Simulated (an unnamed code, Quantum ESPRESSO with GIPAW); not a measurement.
# From a shielding tensor to span, skew and asymmetry: 1H in Al(OH)3

A GIPAW calculation (PBEsol, plane-wave PAW, Quantum ESPRESSO with GIPAW in a patched development version; no macroscopic shape term) gives this shielding tensor, in ppm and Cartesian axes, for one H site of Al(OH)3 (atom 9; bound to O, H bond to O at 1.77 Å; site symmetry 1):

```
      4.148       -0.180        1.569
      0.032        4.743        0.083
      2.034       -0.297       33.198
```

The cell is the P1 form of a database entry, atoms relaxed, static and at 0 K.

Shifts follow from reference lines fitted to measured solids with this functional and these files. 1H: δ = (29.71 − σ) / 1.204, zero at TMS, fitted to 11 measured values, from Ca(BH4)2, Ca(OH)2, CsH2PO4, LiBH4, LiH, MgH2, NaH, NaOH and NH4H2PO4, with a scatter of 0.61 ppm r.m.s., with σ taken with the shape term of a sphere (8.5 ppm here). Kinds of site that fitted badly were split off after the misses were seen, so the scatter is that of the points kept.

**Task.** Find the isotropic shielding, the principal values, span and skew, and the reduced anisotropy and asymmetry, and turn them into shifts.

1. The isotropic value is a third of the trace: (4.148 + 4.743 + 33.198) / 3 = 14.03 ppm.

2. Line positions depend to first order on the symmetric part alone, (σ + σᵀ)/2. The antisymmetric part, at most 0.23 ppm here, drops out. Less the isotropic value, the symmetric part is

```
     -9.882       -0.074        1.801
     -0.074       -9.287       -0.107
      1.801       -0.107       19.168
```

3. For this traceless matrix D, let p = tr(D²)/6 = 92.97 and q = det(D)/2 = 894.6. With φ = arccos(q / p^(3/2)) / 3 = 1.23°, the eigenvalues are 2√p cos(φ + 120°·m): 19.28, -9.28 and -10.00. So σ11 = 4.03, σ22 = 4.75 and σ33 = 33.31 ppm.

4. Span Ω = σ33 − σ11 = 29.28 ppm. Skew κ = 3(σ_iso − σ22)/Ω = 0.95.

5. In the Haeberlen order, zz is the value farthest from σ_iso (33.31), yy the nearest (4.75). The reduced anisotropy is σ_zz − σ_iso = 19.28 ppm and η = (σ_yy − σ_xx)/(σ_zz − σ_iso) = 0.04.

6. On the shift scale δ = (29.71 − σ − 8.47) / 1.204: δ_iso = 5.99 ppm, δ11 = 14.30, δ22 = 13.70, δ33 = -10.02 ppm. From the shielding alone, a static powder pattern of a rigid site has its edges at δ11 and δ33 and its peak at δ22; dipolar couplings among these abundant spins would blur it. The line's scatter, 0.61 ppm, is the least error to expect on δ_iso. The slope was fitted to isotropic values, so its use on principal values is an assumption. The sphere's term is a rough estimate taken as isotropic; its anisotropy can move the principal values by a few ppm, most in hexagonal and trigonal cells, where this build's susceptibility is unreliable.

Measured cost of this study's runs, whether or not they are used above (PBEsol, AlH3O3, 14 atoms, k-mesh 4×4×4, cutoff 55 Ry), all on 4 MPI ranks of Arm Neoverse V2, shared host:

| program | run | wall time |
| --- | --- | --- |
| Quantum ESPRESSO's pw.x | SCF | 80 s |
| Quantum ESPRESSO's gipaw.x | NMR shieldings | 10 min |

Each time is that of one step. Some steps read the files of earlier runs, which need not all be listed here.

[Banner, clock, file and message-heading lines were taken out of the pw.x and gipaw.x logs.]

[Logs are printed without paths, hosts, clocks, repeated set-up lines and the standing remarks that a program may print on its own settings, such as how far it seeks lower states.]

[Hosts, paths, dates, database ids (printed as entryN), source tags and the programs' standing remarks are cut or masked in the printed files.]

[This study's Quantum ESPRESSO runs used a patched development version (8.0dev).]
